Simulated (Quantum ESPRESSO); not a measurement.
# The valence band of RbClO3 as photoemission sees it, part 12 of 14

Wanted: projected DOS of RbClO3, weighted into photoemission and X-ray emission spectra, at several levels of theory.

Quantum ESPRESSO 7.5; DFT, PBEsol, plane waves, ultrasoft GBRV pseudopotentials, scalar-relativistic (the session's first sound run).

So far. Step 6 (With spin–orbit coupling: self-consistent run): The run ends at a pressure of 2.12 GPa, with forces up to 1.1 eV/Å. Step 10 (A coarser DOS mesh: self-consistent run): The run ends at a pressure of 3.01 GPa, with forces up to 1.4 eV/Å.

## (13) Other settings: self-consistent run: mixing_beta = 0.2 and mixing_mode = "TF"

This step: DFT, PBEsol, plane waves, ultrasoft GBRV pseudopotentials, scalar-relativistic; changed: mixing_beta = 0.2, mixing_mode = "TF" (Quantum ESPRESSO 7.5).

Some settings are changed to see whether the read-outs move.

scf.in reads:

```
&control
  calculation = 'scf'
  prefix = 'pes'
  outdir = './tmp'
  pseudo_dir = './pp'
  tprnfor = .true.
  tstress = .true.
/
&system
  ibrav = 0
  nat = 5
  ntyp = 3
  ecutwfc = 40.0
  ecutrho = 200.0
  occupations = 'smearing'
  nbnd = 31
  smearing = 'fd'
  degauss = 0.00147
/
&electrons
  conv_thr = 3e-08
  mixing_beta = 0.2
  electron_maxstep = 120
  mixing_mode = 'TF'
  mixing_ndim = 12
/
ATOMIC_SPECIES
Rb 85.4678 rb_pbesol_v1.uspp.F.UPF
Cl 35.4500 cl_pbesol_v1.4.uspp.F.UPF
O 15.9990 o_pbesol_v1.2.uspp.F.UPF
CELL_PARAMETERS angstrom
 3.046000000 1.758608920 2.724333333
 -3.046000000 1.758608920 2.724333333
 0.000000000 -3.517217840 2.724333333
ATOMIC_POSITIONS crystal
Rb 0.000000000 0.000000000 0.000000000
Cl 0.466800000 0.466800000 0.466800000
O 0.138900000 0.527700000 0.527700000
O 0.527700000 0.527700000 0.138900000
O 0.527700000 0.138900000 0.527700000
K_POINTS automatic
6 6 6 0 0 0
```

Launch:

```
OMP_NUM_THREADS=1 mpirun -n 4 pw.x -nk 4 -in scf.in > scf.out
```

Log:

```text
[banner, memory and clock lines left out]
Program PWSCF v.7.5 starts

          URL

     Message from routine setup:
     using ibrav=0 with symmetry is DISCOURAGED, use correct ibrav instead

     G-vector sticks info

     bravais-lattice index     =            0
     lattice parameter (alat)  =       8.4072  a.u.
     unit-cell volume          =     590.8909 (a.u.)^3
     number of atoms/cell      =            5
     number of atomic types    =            3
     number of electrons       =        34.00
     number of Kohn-Sham states=           31
     kinetic-energy cutoff     =      40.0000  Ry
     charge density cutoff     =     200.0000  Ry
     scf convergence threshold =      3.0E-08
     mixing beta               =       0.2000
     number of iterations used =           12  TF        mixing
     Exchange-correlation= SLA  PW   PSX  PSC
                           (   1   4  10   8   0   0   0)

     celldm(1)=   8.407224  celldm(2)=   0.000000  celldm(3)=   0.000000
     celldm(4)=   0.000000  celldm(5)=   0.000000  celldm(6)=   0.000000

     crystal axes: (cart. coord. in units of alat)
               a(1) = (   0.684662   0.395290   0.612360 )
               a(2) = (  -0.684662   0.395290   0.612360 )
               a(3) = (   0.000000  -0.790579   0.612360 )

     reciprocal axes: (cart. coord. in units 2 pi/alat)
               b(1) = (  0.730288  0.421632  0.544343 )
               b(2) = ( -0.730288  0.421632  0.544343 )
               b(3) = (  0.000000 -0.843263  0.544343 )

     PseudoPot. # 1 for Rb read from file:
     ./pp/rb_pbesol_v1.uspp.F.UPF
     Pseudo is Ultrasoft + core correction, Zval =  9.0
     Generated by new atomic code, or converted to UPF format
     Using radial grid of  881 points,  6 beta functions with:
                l(1) =   0
                l(2) =   0
                l(3) =   1
                l(4) =   1
                l(5) =   2
                l(6) =   2
     Q(r) pseudized with  8 coefficients,  rinner =    1.900   1.900   1.900
                                                       1.900   1.900

     PseudoPot. # 2 for Cl read from file:
     ./pp/cl_pbesol_v1.4.uspp.F.UPF
     Pseudo is Ultrasoft + core correction, Zval =  7.0
     Generated by new atomic code, or converted to UPF format
     Using radial grid of  909 points,  6 beta functions with:
                l(1) =   0
                l(2) =   0
                l(3) =   1
                l(4) =   1
                l(5) =   2
                l(6) =   2
     Q(r) pseudized with  8 coefficients,  rinner =    1.300   1.300   1.300
                                                       1.300   1.300

     PseudoPot. # 3 for O  read from file:
     ./pp/o_pbesol_v1.2.uspp.F.UPF
     Pseudo is Ultrasoft + core correction, Zval =  6.0
     Generated by new atomic code, or converted to UPF format
     Using radial grid of  737 points,  5 beta functions with:
                l(1) =   0
                l(2) =   0
                l(3) =   1
                l(4) =   1
                l(5) =   2
     Q(r) pseudized with  8 coefficients,  rinner =    0.900   0.900   0.900
                                                       0.900   0.900

     atomic species   valence    mass     pseudopotential
     Rb                9.00    85.46780     Rb( 1.00)
     Cl                7.00    35.45000     Cl( 1.00)
     O                 6.00    15.99900     O ( 1.00)

      6 Sym. Ops. (no inversion) found

   Cartesian axes

     site n.     atom                  positions (alat units)
         1        Rb     tau(   1) = (   0.0000000   0.0000000   0.0000000  )
         2        Cl     tau(   2) = (  -0.0000000  -0.0000000   0.8575483  )
         3        O      tau(   3) = (  -0.2661965  -0.1536886   0.7313410  )
         4        O      tau(   4) = (  -0.0000000   0.3073773   0.7313410  )
         5        O      tau(   5) = (   0.2661965  -0.1536886   0.7313410  )

     number of k points=    32  Fermi-Dirac smearing, width (Ry)=  0.0015
                       cart. coord. in units 2pi/alat
        k(    1) = (   0.0000000   0.0000000   0.0000000), wk =   0.0092593
        k(    2) = (   0.0000000  -0.1405439   0.0907238), wk =   0.0555556
        k(    3) = (   0.0000000  -0.2810878   0.1814475), wk =   0.0555556
        k(    4) = (  -0.0000000   0.4216317  -0.2721713), wk =   0.0277778
        k(    5) = (  -0.1217146  -0.0702719   0.1814475), wk =   0.0555556
        k(    6) = (  -0.1217146  -0.2108158   0.2721713), wk =   0.1111111
        k(    7) = (  -0.1217146   0.4919036  -0.1814475), wk =   0.1111111
        k(    8) = (  -0.1217146   0.3513597  -0.0907238), wk =   0.1111111
        k(    9) = (  -0.1217146   0.2108158   0.0000000), wk =   0.0555556
        k(   10) = (  -0.2434292  -0.1405439   0.3628950), wk =   0.0555556
        k(   11) = (  -0.2434292   0.5621756  -0.0907238), wk =   0.1111111
        k(   12) = (  -0.2434292   0.4216317  -0.0000000), wk =   0.0555556
        k(   13) = (   0.3651438   0.2108158  -0.5443425), wk =   0.0277778
        k(   14) = (   0.0000000   0.0000000   0.2721713), wk =   0.0185185
        k(   15) = (   0.0000000  -0.1405439   0.3628950), wk =   0.0555556
        k(   16) = (  -0.0000000   0.5621756  -0.0907238), wk =   0.0555556
[...]
k(   25) = (   0.4868583  -0.0000000  -0.2721713), wk =   0.0555556
        k(   26) = (   0.3651438   0.2108158  -0.2721713), wk =   0.0555556
        k(   27) = (   0.0000000   0.0000000   0.5443425), wk =   0.0185185
        k(   28) = (  -0.0000000   0.7027195   0.0907238), wk =   0.0555556
        k(   29) = (   0.0000000   0.5621756   0.1814475), wk =   0.0555556
        k(   30) = (   0.6085729   0.3513597  -0.3628950), wk =   0.0555556
        k(   31) = (   0.6085729   0.2108158  -0.2721713), wk =   0.0555556
        k(   32) = (  -0.0000000   0.0000000  -0.8165138), wk =   0.0092593

     Dense  grid:    28145 G-vectors     FFT dimensions: (  40,  40,  40)

     Smooth grid:    20229 G-vectors     FFT dimensions: (  36,  36,  36)

     Check: negative core charge=   -0.000002

     Initial potential from superposition of free atoms

     starting charge      33.4942, renormalised to      34.0000

     negative rho (up, down):  8.126E-02 0.000E+00
     Starting wfcs are   26 randomized atomic wfcs +    5 random wfcs

     per-process dynamical memory:    47.4 Mb

     Self-consistent Calculation

     iteration #  1     ecut=    40.00 Ry     beta= 0.20
     Davidson diagonalization with overlap
     ethr =  1.00E-02,  avg # of iterations =  5.6

[...]
iteration # 12     ecut=    40.00 Ry     beta= 0.20
     Davidson diagonalization with overlap
     ethr =  7.91E-10,  avg # of iterations =  2.0

     negative rho (up, down):  7.589E-02 0.000E+00

     End of self-consistent calculation

          k = 0.0000 0.0000 0.0000 (  2567 PWs)   bands (ev):

   -21.5561 -21.0450 -16.0859 -16.0859  -7.1540  -5.2766  -5.2242  -5.2242
    -4.0003  -3.7406  -3.7406   0.5153   0.5153   1.5360   1.5360   2.5134
     2.5135   9.0462  10.4594  10.4594  10.8699  10.8699  11.1004  13.5224
    13.5224  13.8355  15.7232  16.1062  16.1062  18.2569  18.2569

          k = 0.0000-0.1405 0.0907 (  2554 PWs)   bands (ev):

   -21.5363 -21.0576 -16.1036 -16.0845  -7.2212  -5.3275  -5.2179  -5.1907
    -3.9917  -3.7364  -3.5826   0.4478   0.4805   1.4742   1.5079   2.5007
     2.5920   9.3114  10.1858  10.4214  11.0212  11.0824  11.2318  13.2499
    13.5214  13.8662  15.4754  16.2165  16.3317  18.0529  18.3478

          k = 0.0000-0.2811 0.1814 (  2527 PWs)   bands (ev):

   -21.4925 -21.0871 -16.1388 -16.0817  -7.3450  -5.3678  -5.2056  -5.1805
    -3.9631  -3.7280  -3.2899   0.2877   0.4157   1.4428   1.4514   2.4701
     2.6913   9.4673  10.1910  10.3889  11.0941  11.3087  11.8872  13.0236
    13.5042  13.6400  15.0143  16.6027  16.8677  17.5808  18.2585

          k =-0.0000 0.4216-0.2722 (  2544 PWs)   bands (ev):

   -21.4676 -21.1049 -16.1563 -16.0803  -7.4026  -5.3725  -5.1994  -5.1898
    -3.9459  -3.7238  -3.1498   0.1997   0.3854   1.4230   1.4576   2.4524
     2.7245   9.2302  10.3814  10.7034  10.9674  11.4602  12.2096  13.0668
    13.4907  13.5051  14.8774  16.4103  17.1553  17.2715  18.1505

          k =-0.1217-0.0703 0.1814 (  2543 PWs)   bands (ev):

   -21.5239 -21.0615 -16.1124 -16.0928  -7.2919  -5.2911  -5.2556  -5.1904
    -3.9875  -3.6091  -3.5939   0.4126   0.4198   1.4347   1.5994   2.5295
     2.6185   9.4035  10.0275  10.2206  11.1096  11.2037  11.3975  13.3395
    13.5490  13.6160  15.3776  16.1770  16.3997  18.5166  18.6180

          k =-0.1217-0.2108 0.2722 (  2527 PWs)   bands (ev):

   -21.4870 -21.0828 -16.1446 -16.0946  -7.4075  -5.3336  -5.2356  -5.1842
[...]
13.4496  13.5440  15.2405  16.1164  17.0193  17.9459  18.5857

          k =-0.1217 0.4919-0.1814 (  2519 PWs)   bands (ev):

[...]
13.4678  13.7473  14.9038  16.3061  17.1259  17.4985  18.2129

          k =-0.1217 0.3514-0.0907 (  2524 PWs)   bands (ev):

[...]
13.3851  13.8335  15.2141  16.4757  17.1600  17.4533  18.2743

          k =-0.1217 0.2108 0.0000 (  2537 PWs)   bands (ev):

[...]
13.4146  13.9584  15.5505  16.2185  16.6427  17.6410  18.4861

          k =-0.2434-0.1405 0.3629 (  2519 PWs)   bands (ev):

[...]
13.4902  13.6334  15.1827  15.9831  16.9747  18.2634  18.3826

          k =-0.2434 0.5622-0.0907 (  2515 PWs)   bands (ev):

[...]
13.6209  13.8566  14.8668  15.7833  16.9361  17.8293  18.3191

          k =-0.2434 0.4216-0.0000 (  2502 PWs)   bands (ev):

[...]
13.2980  13.9033  15.4082  16.1310  16.9985  17.6869  18.2509

          k = 0.3651 0.2108-0.5443 (  2512 PWs)   bands (ev):

[...]
13.7445  13.9426  14.5796  15.0796  16.6551  17.9579  18.2995

          k = 0.0000 0.0000 0.2722 (  2537 PWs)   bands (ev):

[...]
13.6285  13.6285  15.5074  16.2735  16.2735  19.0912  19.0912

          k = 0.0000-0.1405 0.3629 (  2522 PWs)   bands (ev):

[...]
13.5062  13.6036  15.3935  16.3337  16.8553  18.0677  19.0079

          k =-0.0000 0.5622-0.0907 (  2533 PWs)   bands (ev):

[...]
13.3704  13.6575  14.9419  16.6522  17.1530  17.3271  18.2965

          k =-0.0000 0.4216-0.0000 (  2514 PWs)   bands (ev):

[...]
k = 0.0000 0.2811 0.0907 (  2529 PWs)   bands (ev):

[...]
k =-0.1217-0.0703 0.4536 (  2518 PWs)   bands (ev):

[...]
k =-0.1217 0.6324 0.0000 (  2529 PWs)   bands (ev):

[...]
k =-0.1217 0.4919 0.0907 (  2528 PWs)   bands (ev):

[...]
k =-0.1217 0.3514 0.1814 (  2527 PWs)   bands (ev):

[...]
k = 0.4869 0.2811-0.4536 (  2516 PWs)   bands (ev):

[...]
k = 0.4869 0.1405-0.3629 (  2519 PWs)   bands (ev):

[...]
k = 0.4869-0.0000-0.2722 (  2520 PWs)   bands (ev):

[...]
13.5844  14.0600  14.8805  15.6953  17.6556  17.7181  17.7415

          k = 0.3651 0.2108-0.2722 (  2528 PWs)   bands (ev):

[...]
13.4977  13.5595  14.7755  16.2231  16.7781  18.1140  18.4683

          k = 0.0000 0.0000 0.5443 (  2503 PWs)   bands (ev):

[...]
13.3827  13.3827  15.6161  16.4938  16.4938  16.8461  18.4306

          k =-0.0000 0.7027 0.0907 (  2523 PWs)   bands (ev):

[...]
13.3076  14.0402  14.8720  15.8347  16.5480  16.8018  18.3631

          k = 0.0000 0.5622 0.1814 (  2522 PWs)   bands (ev):

[...]
13.3899  13.4535  14.8765  16.4805  16.6506  16.9140  18.3945

          k = 0.6086 0.3514-0.3629 (  2515 PWs)   bands (ev):

[...]
-3.5337  -3.1602  -3.1192   0.0870   0.1254   1.7405   1.7876   2.7594
     3.0719   8.5931   8.6933   9.7714  12.4306  12.5336  13.0143  13.0922
    13.8262  14.6294  14.8570  15.0721  15.5525  16.8132  18.4319

          k = 0.6086 0.2108-0.2722 (  2524 PWs)   bands (ev):

   -21.4225 -21.0929 -16.1760 -16.1623  -7.7118  -5.4286  -5.3758  -5.2936
    -3.6859  -3.2213  -3.1201   0.0230   0.1521   1.6897   1.7554   2.7027
     3.0546   8.7366   8.8551  10.1136  12.0892  12.4727  12.6556  13.4109
    13.5014  14.1506  14.8996  15.2117  16.5583  16.9153  18.5428

          k =-0.0000 0.0000-0.8165 (  2494 PWs)   bands (ev):

   -21.4118 -21.0858 -16.1806 -16.1806  -7.8281  -5.5067  -5.4323  -5.4323
    -3.3788  -3.1059  -3.1059   0.1088   0.1088   1.8005   1.8005   2.8024
     3.1311   8.5010   8.5010   9.5595  12.7025  12.7534  12.9959  12.9959
    14.6448  14.7753  14.7753  15.0649  15.0649  15.6292  18.5088

     the Fermi energy is     3.8985 ev

!    total energy              =    -182.85911655 Ry
     estimated scf accuracy    <       0.00000003 Ry
     smearing contrib. (-TS)   =       0.00000000 Ry
     internal energy E=F+TS    =    -182.85911655 Ry

     The total energy is F=E-TS. E is the sum of the following terms:
     one-electron contribution =     -78.42886084 Ry
     hartree contribution      =      54.80774278 Ry
     xc contribution           =     -44.20278354 Ry
     ewald contribution        =    -115.03521495 Ry

     convergence has been achieved in  12 iterations

     negative rho (up, down):  7.589E-02 0.000E+00

     Forces acting on atoms (cartesian axes, Ry/au):

     atom    1 type  1   force =    -0.00000000    0.00000000   -0.00146211
     atom    2 type  2   force =     0.00000000   -0.00000000    0.05385592
     atom    3 type  3   force =    -0.03848884   -0.02222154   -0.01746460
     atom    4 type  3   force =    -0.00000000    0.04444308   -0.01746460
     atom    5 type  3   force =     0.03848884   -0.02222154   -0.01746460

     Total force =     0.098708     Total SCF correction =     0.000177

     Computing stress (Cartesian axis) and pressure

     negative rho (up, down):  7.589E-02 0.000E+00
          total   stress  (Ry/bohr**3)                   (kbar)     P=       29.85
   0.00026023  -0.00000000  -0.00000000           38.28       -0.00       -0.00
  -0.00000000   0.00026023   0.00000000           -0.00       38.28        0.00
   0.00000000  -0.00000000   0.00008838            0.00       -0.00       13.00

     XML data file, charge density, pseudopotentials, collected wavefunctions

                                        0.00s GPU  (     386 calls)
```

The job ended after 9.7 s (4 MPI ranks of AMD EPYC 9R14 (Zen 4), shared host; 38 s of CPU time).

This step gave:

| Property | Result |
| --- | --- |
| Fermi energy | 3.898 eV |
| pressure | 2.985 GPa |

Against step 2 (now other mixing), the free energy stays within 0.05 meV an atom and the gap on the k-mesh stays at 5.37 eV. The two runs end at the same energy.

(Continued in part 13 of 14.)

[Logs are printed without paths, hosts, clocks, repeated set-up lines and the standing remarks that a program may print on its own settings, such as how far it seeks lower states.]

[Hosts, paths, dates, database ids (printed as entryN), source tags and the programs' standing remarks are cut or masked in the printed files.]

[Maps of the electrostatic potential energy from the unnamed code leave out the sawtooth potential of an applied field or a dipole correction, so their vacuum need not be flat; work functions include it.]

[Peak lists hold at most the 14 tallest peaks of each spectrum; further lines can be left out.]
